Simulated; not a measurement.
## V_O-Zr_Si in SiO2 (P3_121), charge −1

How does the lattice of SiO2 (P3_121) respond to V_O-Zr_Si at charge −1, and which states lie at the filling edge? The model is a cell of 72 host atoms with 1 site emptied and Zr put on another atom's site.

Method: plane-wave PAW DFT, r2SCAN; relaxation and single points of a defect supercell at fixed charge in a uniform background.

### 1. Starting point

The cell holds 71 atoms: 23 Si, 47 O and 1 Zr. Its edges and angles: a = 9.842 Å, b = 9.842 Å, c = 10.833 Å, α = 90.0°, β = 90.0°, γ = 120.0°. It derives from SiO2 (space group P3_121). Nearest the centre at fractional (0.279, 0.347, 0.529): Zr10 at 0.81 Å, O9 at 2.02 Å, O15 at 2.02 Å, O4 at 2.04 Å, Si29 at 2.31 Å, O14 at 3.02 Å, Si2 at 3.20 Å, O34 at 3.29 Å. The cell carries charge −1.

The host's dielectric constants go in as inputs: (2.49, 2.49, 2.52) for the electrons alone, (4.64, 4.64, 4.86) with the ions, computed on the host (DFPT, PBEsol, on the r2SCAN cell), and a cell off the functional's own equilibrium shifts the ionic part.

The cell's shortest repeat is 9.8 Å.

Spin is on, and the cell's moment is fixed at 1 μB.

### 2. Geometry, r2SCAN

Each atom starts 0.05 Å or so off its site in a random direction. Forces are taken at one point at (¼, ¼, ¼). The cell holds 1 electron more than the neutral one, with a uniform background that keeps it neutral on the whole. The electron count is odd, so at least one spin is unpaired; this run locks the moment at 1 μB.

File qm1_M1.relax/input.yaml:

```yaml
crystal:
  lattice:
    - [9.84220413, 0.0, 0.0]
    - [-4.92110207, 8.52359881, 0.0]
    - [0.0, 0.0, 10.83306953]
  atoms:
    - { symbol: Si, position: [0.26551436, 0.26551436, 0.0] }
    - { symbol: Si, position: [0.0, 0.23448564, 0.33333333] }
    - { symbol: Si, position: [0.23448564, 0.0, 0.16666667] }
    - { symbol: O, position: [0.13451903, 0.2066065, 0.39229212] }
    - { symbol: O, position: [0.2933935, 0.42791253, 0.05895878] }
    - { symbol: O, position: [0.07208747, 0.36548097, 0.22562545] }
    - { symbol: O, position: [0.2066065, 0.13451903, 0.10770788] }
    - { symbol: O, position: [0.36548097, 0.07208747, 0.27437455] }
    - { symbol: O, position: [0.42791253, 0.2933935, 0.44104122] }
    - { symbol: Zr, position: [0.26551436, 0.26551436, 0.5] }
    - { symbol: Si, position: [0.0, 0.23448564, 0.83333333] }
    - { symbol: Si, position: [0.23448564, 0.0, 0.66666667] }
    - { symbol: O, position: [0.13451903, 0.2066065, 0.89229212] }
    - { symbol: O, position: [0.07208747, 0.36548097, 0.72562545] }
    - { symbol: O, position: [0.2066065, 0.13451903, 0.60770788] }
    - { symbol: O, position: [0.36548097, 0.07208747, 0.77437455] }
    - { symbol: O, position: [0.42791253, 0.2933935, 0.94104122] }
    - { symbol: Si, position: [0.26551436, 0.76551436, 0.0] }
    - { symbol: Si, position: [0.0, 0.73448564, 0.33333333] }
    - { symbol: Si, position: [0.23448564, 0.5, 0.16666667] }
    - { symbol: O, position: [0.13451903, 0.7066065, 0.39229212] }
    - { symbol: O, position: [0.2933935, 0.92791253, 0.05895878] }
    - { symbol: O, position: [0.07208747, 0.86548097, 0.22562545] }
    - { symbol: O, position: [0.2066065, 0.63451903, 0.10770788] }
    - { symbol: O, position: [0.36548097, 0.57208747, 0.27437455] }
    - { symbol: O, position: [0.42791253, 0.7933935, 0.44104122] }
    - { symbol: Si, position: [0.26551436, 0.76551436, 0.5] }
    - { symbol: Si, position: [0.0, 0.73448564, 0.83333333] }
    - { symbol: Si, position: [0.23448564, 0.5, 0.66666667] }
    - { symbol: O, position: [0.13451903, 0.7066065, 0.89229212] }
    - { symbol: O, position: [0.2933935, 0.92791253, 0.55895878] }
    - { symbol: O, position: [0.07208747, 0.86548097, 0.72562545] }
    - { symbol: O, position: [0.2066065, 0.63451903, 0.60770788] }
    - { symbol: O, position: [0.36548097, 0.57208747, 0.77437455] }
    - { symbol: O, position: [0.42791253, 0.7933935, 0.94104122] }
    - { symbol: Si, position: [0.76551436, 0.26551436, 0.0] }
    - { symbol: Si, position: [0.5, 0.23448564, 0.33333333] }
    - { symbol: Si, position: [0.73448564, 0.0, 0.16666667] }
    - { symbol: O, position: [0.63451903, 0.2066065, 0.39229212] }
    - { symbol: O, position: [0.7933935, 0.42791253, 0.05895878] }
    - { symbol: O, position: [0.57208747, 0.36548097, 0.22562545] }
    - { symbol: O, position: [0.7066065, 0.13451903, 0.10770788] }
    - { symbol: O, position: [0.86548097, 0.07208747, 0.27437455] }
    - { symbol: O, position: [0.92791253, 0.2933935, 0.44104122] }
    - { symbol: Si, position: [0.76551436, 0.26551436, 0.5] }
    - { symbol: Si, position: [0.5, 0.23448564, 0.83333333] }
    - { symbol: Si, position: [0.73448564, 0.0, 0.66666667] }
    - { symbol: O, position: [0.63451903, 0.2066065, 0.89229212] }
    - { symbol: O, position: [0.7933935, 0.42791253, 0.55895878] }
    - { symbol: O, position: [0.57208747, 0.36548097, 0.72562545] }
    - { symbol: O, position: [0.7066065, 0.13451903, 0.60770788] }
    - { symbol: O, position: [0.86548097, 0.07208747, 0.77437455] }
    - { symbol: O, position: [0.92791253, 0.2933935, 0.94104122] }
    - { symbol: Si, position: [0.76551436, 0.76551436, 0.0] }
    - { symbol: Si, position: [0.5, 0.73448564, 0.33333333] }
    - { symbol: Si, position: [0.73448564, 0.5, 0.16666667] }
    - { symbol: O, position: [0.63451903, 0.7066065, 0.39229212] }
    - { symbol: O, position: [0.7933935, 0.92791253, 0.05895878] }
    - { symbol: O, position: [0.57208747, 0.86548097, 0.22562545] }
    - { symbol: O, position: [0.7066065, 0.63451903, 0.10770788] }
    - { symbol: O, position: [0.86548097, 0.57208747, 0.27437455] }
    - { symbol: O, position: [0.92791253, 0.7933935, 0.44104122] }
    - { symbol: Si, position: [0.76551436, 0.76551436, 0.5] }
    - { symbol: Si, position: [0.5, 0.73448564, 0.83333333] }
    - { symbol: Si, position: [0.73448564, 0.5, 0.66666667] }
    - { symbol: O, position: [0.63451903, 0.7066065, 0.89229212] }
    - { symbol: O, position: [0.7933935, 0.92791253, 0.55895878] }
    - { symbol: O, position: [0.57208747, 0.86548097, 0.72562545] }
    - { symbol: O, position: [0.7066065, 0.63451903, 0.60770788] }
    - { symbol: O, position: [0.86548097, 0.57208747, 0.77437455] }
    - { symbol: O, position: [0.92791253, 0.7933935, 0.94104122] }
  host:
    repeats: [2, 2, 2]
    atoms:
      - { symbol: Si, position: [0.53102872, 0.53102872, 0.0] }
      - { symbol: Si, position: [0.0, 0.46897128, 0.66666667] }
      # ... 7 more atoms of the perfect host
total_charge: -1
basis:
  ecutwfc: 500
  xc_grid: 2
hamiltonian:
  xc: r2scan
  pseudopotentials: { kind: paw, paw: { folder: soft_1 } }
kpoints:
  mp_grid: { grid: [1, 1, 1], shift: [0.25, 0.25, 0.25] }
magnetization:
  spin_polarized: true
  initial_magnetization: 1
  spin_locking: { lock_magnetization: hard }
scf:
  occupations: { method: fixed }
  max_iter: 60
output:
  forces: true
  charged_corrections:
    epsilon: [2.49, 2.49, 2.52]
    static_epsilon: [4.64, 4.64, 4.86]
    defect_position: [0.279454, 0.346713, 0.529479]
relax:
  f_tol: 0.02
  max_steps: 80
  random_displacement: { amplitude: 0.05, seed: 8708 }
checkpoint:
  write: "../qm1_M1.relax.run"
  compress: false
  write_wavefunctions: true
  write_every: 100000
```

Started as:

```
> dft run input.yaml --threads 8 --pin off --max-ram 15073MiB --backend cpu --events-out ev --progress --plain --runs-dir out
```

Numbers of over 12 decimals in the logs are rounded to 6 here.

The program printed:

```text
[... repeated set-up lines and file paths are left out, and long positions are rounded to six places ...]
Warning: This run holds its total moment fixed (magnetization.spin_locking.lock_magnetization: hard) and mixes its density by anderson or broyden (scf.mixing.algorithm, typed or taken by auto). [...]
Engine: dft, aarch64-unknown-linux-gnu
Pseudopotentials: kind: paw
Pseudopotential: Si, paw, valence charge 4, recommended cutoff 500 eV (meta_gga), soft_1/Si.paw
Pseudopotential: O, paw, valence charge 6, recommended cutoff 500 eV (meta_gga), soft_1/O.paw
Pseudopotential: Zr, paw, valence charge 12, recommended cutoff 500 eV (meta_gga), soft_1/Zr.paw
Functional definition: r2SCAN
  parameter k0 = 0.174
  parameter k1 = 0.065
  parameter a1 = 4.9479
  exchange = r2scan_x(k0 = k0, k1 = k1, a1 = a1)
  correlation = r2scan_c
Crystal: 71 atoms, lattice volume = 908.797 Å³
Basis set: ecut = 500 eV, 23025 PW (Γ), exchange–correlation on 144×144×160 points (8 copies of the dense FFT grid, shifted against one another)
Bands: 265, of which v1, the nominal top of the filled ones, is band 194 counted from 1 (193 counted from 0)
Symmetry: 1 space group operations
k-points: 1
Non-local potential: Si, projectors of the file, l = 0: 2, l = 1: 2, l = 2: 1
Non-local potential: O, projectors of the file, l = 0: 2, l = 1: 2, l = 2: 1
Non-local potential: Zr, projectors of the file, l = 0: 3, l = 1: 2, l = 2: 2, l = 3: 1
PAW form: soft (Blöchl's): semilocal exchange-correlation on the pseudo side does not see the compensation charge
PAW frozen core: Si, regenerated for the run's functional (the file was generated under x = pbe(κ = 0.804, μ = 0.219515), c = pbe(β = 0.066725))
PAW frozen core: O, regenerated for the run's functional (the file was generated under x = pbe(κ = 0.804, μ = 0.219515), c = pbe(β = 0.066725))
PAW frozen core: Zr, regenerated for the run's functional (the file was generated under x = pbe(κ = 0.804, μ = 0.219515), c = pbe(β = 0.066725))
PAW one-centre angular grid: Si, 302 points (default); XC on 160 Gauss nodes
PAW one-centre angular grid: O, 302 points (default); XC on 160 Gauss nodes
PAW one-centre angular grid: Zr, 590 points (default); XC on 160 Gauss nodes
Initial density: superposition of atomic densities (chi_scale 0.1, normalization cell, long waves kept (reshape's long-wave potential 0.56 eV rms))
Starting moments: Σ|m| = 1 μB on 71 of 71 sites
Initial wavefunctions: pseudopotential atomic-orbital guess
Functional: x = r2scan, c = r2scan; τ floored in thin density (d = 2e-4 eV/Å³)
SCF iter   1: F=—  HF=-45723.101978 eV  |F-HF|=—  |Δ(HF+E_count)|=         —  Δρ=6.40e-2 (↑6.40e-2 ↓6.27e-2)  dr2=1.64e2  dr2_τ=4.36e0  dr2_m=2.80e-1  M=1.000 μB ∫|m|=1.053 μB  β_m=1.20  ethr=3.10e-3  ⟨swp⟩=5.0  Hψ=2012  notcnv=0  defer=138
preconditioner: auto → Resta (q_TF=auto, 2.366 Å⁻¹)  ε∞=3.0  [insulator: Δε(μ)=0.183 eV  Ē_g=14.747 eV  n_scr=212 (ndim 8)  ℏωp=20.8 eV  f_vac=0.003  ε∞_Penn≈3.0]
spin=Collinear: Resta preconditioning applied to the charge; magnetization (m = ρ↑ − ρ↓) channel mixes plain (no charge-response kernel on spin).
SCF iter   2: F=—  HF=-45692.104362 eV  |F-HF|=—  |Δ(HF+E_count)|=    3.10e1  Δρ=3.36e-2 (↑3.29e-2 ↓3.36e-2)  dr2=5.02e1  dr2_τ=4.01e-1  dr2_m=2.54e-2  M=1.000 μB ∫|m|=1.125 μB  β_m=1.20  ethr=3.10e-3  ⟨swp⟩=4.0  Hψ=960  notcnv=0  defer=137  κ⁻¹=1.0e0(r=1)
SCF iter   3: F=—  HF=-45685.914792 eV  |F-HF|=—  |Δ(HF+E_count)|=    6.19e0  Δρ=1.62e-2 (↑1.62e-2 ↓1.61e-2)  dr2=6.13e0  dr2_τ=9.29e-2  dr2_m=3.33e-2  M=1.000 μB ∫|m|=1.148 μB  β_m=1.20  ethr=3.10e-3  ⟨swp⟩=4.0  Hψ=970  notcnv=0  defer=137  κ⁻¹=6.3e-2(r=2)
SCF iter   4: F=—  HF=-45686.403470 eV  |F-HF|=—  |Δ(HF+E_count)|=   4.89e-1  Δρ=1.04e-2 (↑1.04e-2 ↓1.03e-2)  dr2=1.86e0  dr2_τ=4.03e-2  dr2_m=2.89e-2  M=1.000 μB ∫|m|=1.148 μB  β_m=1.20  ethr=1.58e-3  ⟨swp⟩=3.0  Hψ=942  notcnv=0  defer=138  κ⁻¹=2.0e-2(r=3)
SCF iter   5: F=—  HF=-45686.738520 eV  |F-HF|=—  |Δ(HF+E_count)|=   3.35e-1  Δρ=6.16e-3 (↑6.08e-3 ↓6.16e-3)  dr2=8.43e-1  dr2_τ=1.34e-2  dr2_m=2.76e-3  M=1.000 μB ∫|m|=1.070 μB  β_m=1.20  ethr=4.79e-4  ⟨swp⟩=3.5  Hψ=949  notcnv=0  defer=139  κ⁻¹=3.1e-3(r=4)
SCF iter   6: F=—  HF=-45686.840623 eV  |F-HF|=—  |Δ(HF+E_count)|=   1.02e-1  Δρ=2.19e-3 (↑2.18e-3 ↓2.19e-3)  dr2=1.01e-1  dr2_τ=2.08e-3  dr2_m=4.20e-3  M=1.000 μB ∫|m|=1.046 μB  β_m=1.20  ethr=2.18e-4  ⟨swp⟩=3.0  Hψ=799  notcnv=0  defer=139  κ⁻¹=1.1e-3(r=5)
SCF iter   7: F=—  HF=-45686.891473 eV  |F-HF|=—  |Δ(HF+E_count)|=   5.09e-2  Δρ=8.26e-4 (↑8.26e-4 ↓7.93e-4)  dr2=1.92e-2  dr2_τ=3.40e-4  dr2_m=3.11e-4  M=1.000 μB ∫|m|=1.037 μB  β_m=1.20  ethr=2.61e-5  ⟨swp⟩=3.5  Hψ=868  notcnv=0  defer=139  κ⁻¹=2.6e-4(r=6)
SCF iter   8: F=—  HF=-45686.897666 eV  |F-HF|=—  |Δ(HF+E_count)|=   6.19e-3  Δρ=4.80e-4 (↑4.67e-4 ↓4.80e-4)  dr2=7.37e-3  dr2_τ=1.18e-4  dr2_m=4.02e-5  M=1.000 μB ∫|m|=1.036 μB  β_m=1.20  ethr=4.97e-6  ⟨swp⟩=2.5  Hψ=675  notcnv=0  defer=139  κ⁻¹=4.1e-5(r=7)
SCF iter   9: F=—  HF=-45686.901277 eV  |F-HF|=—  |Δ(HF+E_count)|=   3.61e-3  Δρ=2.23e-4 (↑2.23e-4 ↓2.11e-4)  dr2=1.24e-3  dr2_τ=2.19e-5  dr2_m=2.19e-5  M=1.000 μB ∫|m|=1.036 μB  β_m=1.20  ethr=1.90e-6  ⟨swp⟩=2.5  Hψ=859  notcnv=0  defer=139  κ⁻¹=7.1e-6(r=8)
[...]
relax step  13: F+E_penalty+E_count = -45699.69590986 eV  Δ(F+E_penalty+E_count) = +4.240e-4 eV  max|allowed force component| = 1.277e-1 eV/Å  Δτ_max = 0.0212 Å  (8 SCF iters, dr2 threshold 1.15e-6 eV, rejected (line search))
[...]
relax step  14: F+E_penalty+E_count = -45699.69714997 eV  Δ(F+E_penalty+E_count) = -8.161e-4 eV  max|allowed force component| = 1.223e-2 eV/Å  Δτ_max = 0.0101 Å  (9 SCF iters, accepted)
NSCF: frozen V_eff on 1 k-points
the band table was solved once a step of the walk had ended and its energy, with any forces and stress, was formed, with the checks that follow a solve (2871 applications of the Hamiltonian). They found nothing against the state; [...]
iter 1 solved again at ethr=6.21e-12 eV; its pass at ethr=3.10e-3 eV (dr2=2.40e-8 eV) is discarded
SCF iter   1: F=—  HF=-45699.697150 eV  |F-HF|=—  |Δ(HF+E_count)|=         —  Δρ=9.35e-7 (↑8.87e-7 ↓9.35e-7)  dr2=2.41e-8  dr2_τ=3.91e-10  dr2_m=3.87e-10  M=1.000 μB ∫|m|=1.093 μB  β_m=1.20  ethr=6.21e-12  ⟨swp⟩=1.0  Hψ=1472  notcnv=0
SCF iter   2: F=-45699.697150 eV  HF=-45699.697150 eV  |F-HF|=1.11e-8  |Δ(HF+E_count)|=   7.39e-9  Δρ=6.54e-7 (↑6.40e-7 ↓6.54e-7)  dr2=1.38e-8  dr2_τ=1.72e-10  dr2_m=3.31e-11  M=1.000 μB ∫|m|=1.093 μB  ethr=6.21e-12  ⟨swp⟩=3.0  Hψ=1309  notcnv=0
SCF 15 converged in 2 iterations: F = -45699.697150 eV  dr2 = 1.38e-8
NSCF: frozen V_eff on 1 k-points
the band table was solved once a step of the walk had ended and its energy, with any forces and stress, was formed, with the checks that follow a solve (1863 applications of the Hamiltonian). They found nothing against the state; [...]
SCF converged after 2 iterations
Stability not checked: this state was not tested for a lower state beside it, because the mixer in use, unlike msr1, does not test its closes by its own steps (another_mixer; see scf.mixing.algorithm and scf.lower_state_search)
Magnetization: 1.0000 μB (194.0000 up, 193.0000 down)
Absolute magnetization: 1.1010 μB (∫|ρ↑−ρ↓|, with the PAW one-centre terms)
Spin contamination: 0.0074 ħ² per cell (⟨S²⟩ above its minimum at these occupations)
Per-site moments (μB) at R_I (Å): [(1.8543984278640348e-5, 0.663395), (0.00155124, 0.652658), (3.5899146917071753e-6, 0.664168), [... 68 left out ...]
Free energy (F): -45699.697150 eV
Harris-Foulkes:  -45699.697150 eV  (|F-HF|=1.11e-8)
Internal energy: -45699.697150 eV  (E = F + TS)
E sigma→0 (E₀):  -45699.697150 eV
Fermi energy:    7.444679 (↑ 7.444679, ↓ 4.683001) eV
--- Per-component energies (eV) ---
  E_band       = -2017.873523
  E_kinetic    = 9508.912552
  E_local      = -23750.944523  (includes V_loc(G=0)·N_el)
  E_nonlocal   = 2996.684842
  E_hartree    = 8717.453591
  E_xc         = -4755.168099
  E_vxc        = -6282.843776  (∫ρ·V_xc dr)
  E_paw        = -22700.642271  (= ΣΔE_a)
  E_vpaw       = -2316.867231  (= ΣTr[D̂ρ^β])
  E_aug_tail   = 0.013228  (compensation charges beyond the density's cutoff)
  E_vtau       = 392.264938  (kinetic-family band-sum trace: ∫τ·v_τ [+ j·A + Jᵃ·Aᵃ] dr)
  E_ewald      = -15712.582535
  E_core_change = -3.423936  (= ΣΔE_core)
  E_smearing   = -0.000000  (= −TS)
  E_closure    = -0.000000  (closes the sum)
  E_deformation_potential = -12.032148  (in the stress; not in F)
  Σ components = -45699.697150   (vs F -45699.697150, Δ=0.00e0)
--- Forces (eV/Å), atoms counted from 1 ---
  atom   1  Si     0.00165843     0.00180932    -0.00412944
  atom   2  Si    -0.00003132     0.00001940     0.00217544
  [... 1 atom left out ...]
  atom   4  O      0.00065968    -0.00094276     0.00010164
  [... 4 atoms left out ...]
  atom   9  O     -0.01222519    -0.00369919     0.00580964
  atom  10  Zr     0.00969796     0.00004204     0.00441793
  [... 3 atoms left out ...]
  atom  14  O      0.00108779    -0.00213614     0.00811894
  atom  15  O     -0.00081844     0.00272134    -0.00003841
  [... 13 atoms left out ...]
  atom  29  Si     0.00821833    -0.00018018    -0.00743801
  [... 3 atoms left out ...]
  atom  33  O     -0.00324616     0.00308480    -0.00084615
  atom  34  O     -0.00358159    -0.00143219     0.00104895
  [... 9 atoms left out ...]
  atom  44  O      0.00162116    -0.00063997    -0.00150863
  [... 27 atoms left out ...]
  max |Σ_I F_I| component: 3.46e-4 eV/Å
--- Charged-cell corrections in eV (Makov–Payne, q = -1.000 e, ε = [4.640, 4.640, 4.860]) ---
  F (periodic)     = -45699.697150  (uncorrected; the corrections below are reported, never added to it)
  E_corr1          = +0.447975  (monopole, q²α_M/2ε̄L, of the cell on which ε is isotropic)
  F Makov-Payne    = -45699.249175  (F + E_corr1; no measured alignment; for a localised charge, not one spread in a band: unchecked)
  no potential alignment in this run, which stands beside a crystal: run the host's input off dft write-host-input, and read the two finished runs by dft place-levels (neither reads a slab, a wire or a sheet, whose cell leaves a vacuum)
--- Band table (eV) ---
  k-point 0 ↑: bands = ["-44.4364", "-22.3025", "-22.1043", "-21.8785", [... 257 left out ...] "14.8358", "14.8871", "14.9468", "15.0052"]
  k-point 0 ↓: bands = ["-44.0664", "-22.1542", "-21.5566", "-21.2571", [... 257 left out ...] "14.8633", "14.8952", "14.9602", "15.0244"]
--- Relaxed structure (14 steps of the walk, 13 accepted, 0 SCFs on fresh bases) ---
  F+E_penalty+E_count = -45699.69714997 eV   max|allowed force component| = 1.223e-2 eV/Å
  atoms:
    - { symbol: Si, position: [0.267274, 0.269942, -0.001651] }
    - { symbol: Si, position: [0.002288, 0.232167, 0.329272] }
    [... 1 atom left out ...]
    - { symbol: O, position: [0.133489, 0.196855, 0.376907] }
    [... 4 atoms left out ...]
    - { symbol: O, position: [0.484031, 0.341735, 0.429672] }
    - { symbol: Zr, position: [0.288192, 0.298138, 0.517332] }
    [... 3 atoms left out ...]
    - { symbol: O, position: [0.071127, 0.367838, 0.719741] }
    - { symbol: O, position: [0.185858, 0.119961, 0.635570] }
    [... 13 atoms left out ...]
    - { symbol: Si, position: [0.244945, 0.497296, 0.656895] }
    [... 3 atoms left out ...]
    - { symbol: O, position: [0.213880, 0.642185, 0.611039] }
    - { symbol: O, position: [0.352379, 0.577177, 0.784562] }
    [... 9 atoms left out ...]
    - { symbol: O, position: [0.933890, 0.292158, 0.440264] }
    [... 27 atoms left out ...]
```

Elapsed: 5.6 min, on 8 threads of Arm Neoverse V2, shared host; peak memory 3.7 GiB.

Relaxation path:

```tsv
step	energy less that of the first step (eV)	largest force component (eV/Å)
1	0.0000	18.0681
2	-8.6249	8.0992
3	-11.5657	3.4607
4	-12.4442	0.6034
5	-12.5899	0.9551
6	-12.7159	0.3401
7	-12.7406	0.3801
8	-12.7431	0.3454
9	-12.7741	0.3142
10	-12.7876	0.2334
11	-12.7929	0.1173
12	-12.7942	0.0676
13	-12.7937	0.1277
14	-12.7950	0.0122
```

Relaxation step 13 was tried and not accepted.

The atoms that moved most (Å, from the sites as typed, ahead of the random displacement, the mean shift of all atoms taken out):

```tsv
atom	dx	dy	dz	length
O9	0.313	0.407	-0.119	0.527
O15	-0.134	-0.130	0.306	0.358
Zr10	0.061	0.273	0.192	0.339
O41	0.173	-0.084	-0.211	0.285
O32	0.094	-0.241	-0.017	0.259
O34	-0.156	0.038	0.114	0.197
O4	0.036	-0.089	-0.163	0.189
O30	-0.071	-0.083	0.152	0.187
```

The largest force component ends at 0.0122 eV/Å, within the tolerance of 0.02 eV/Å. The energy fell by 12.79 eV, counted from the randomly displaced start.

Neighbours of the ideal centre at the end:

```tsv
atom	distance (Å)
Zr10	0.543
Si29	2.173
O4	2.203
O15	2.257
O9	2.307
O14	2.987
Si2	3.216
O44	3.311
O25	3.335
```

[end of part 1 of 2]

[Logs are printed without paths, hosts, clocks, repeated set-up lines and the standing remarks that a program may print on its own settings, such as how far it seeks lower states.]

[Hosts, paths, dates, database ids (printed as entryN), source tags and the programs' standing remarks are cut or masked in the printed files.]

[A defect's name tells the site on which it was built; relaxed atoms can leave that site.]

[For some hosts the program warned that the k-mesh of the response run may be too coarse for force constants and the static dielectric constant; such warnings are not shown here.]
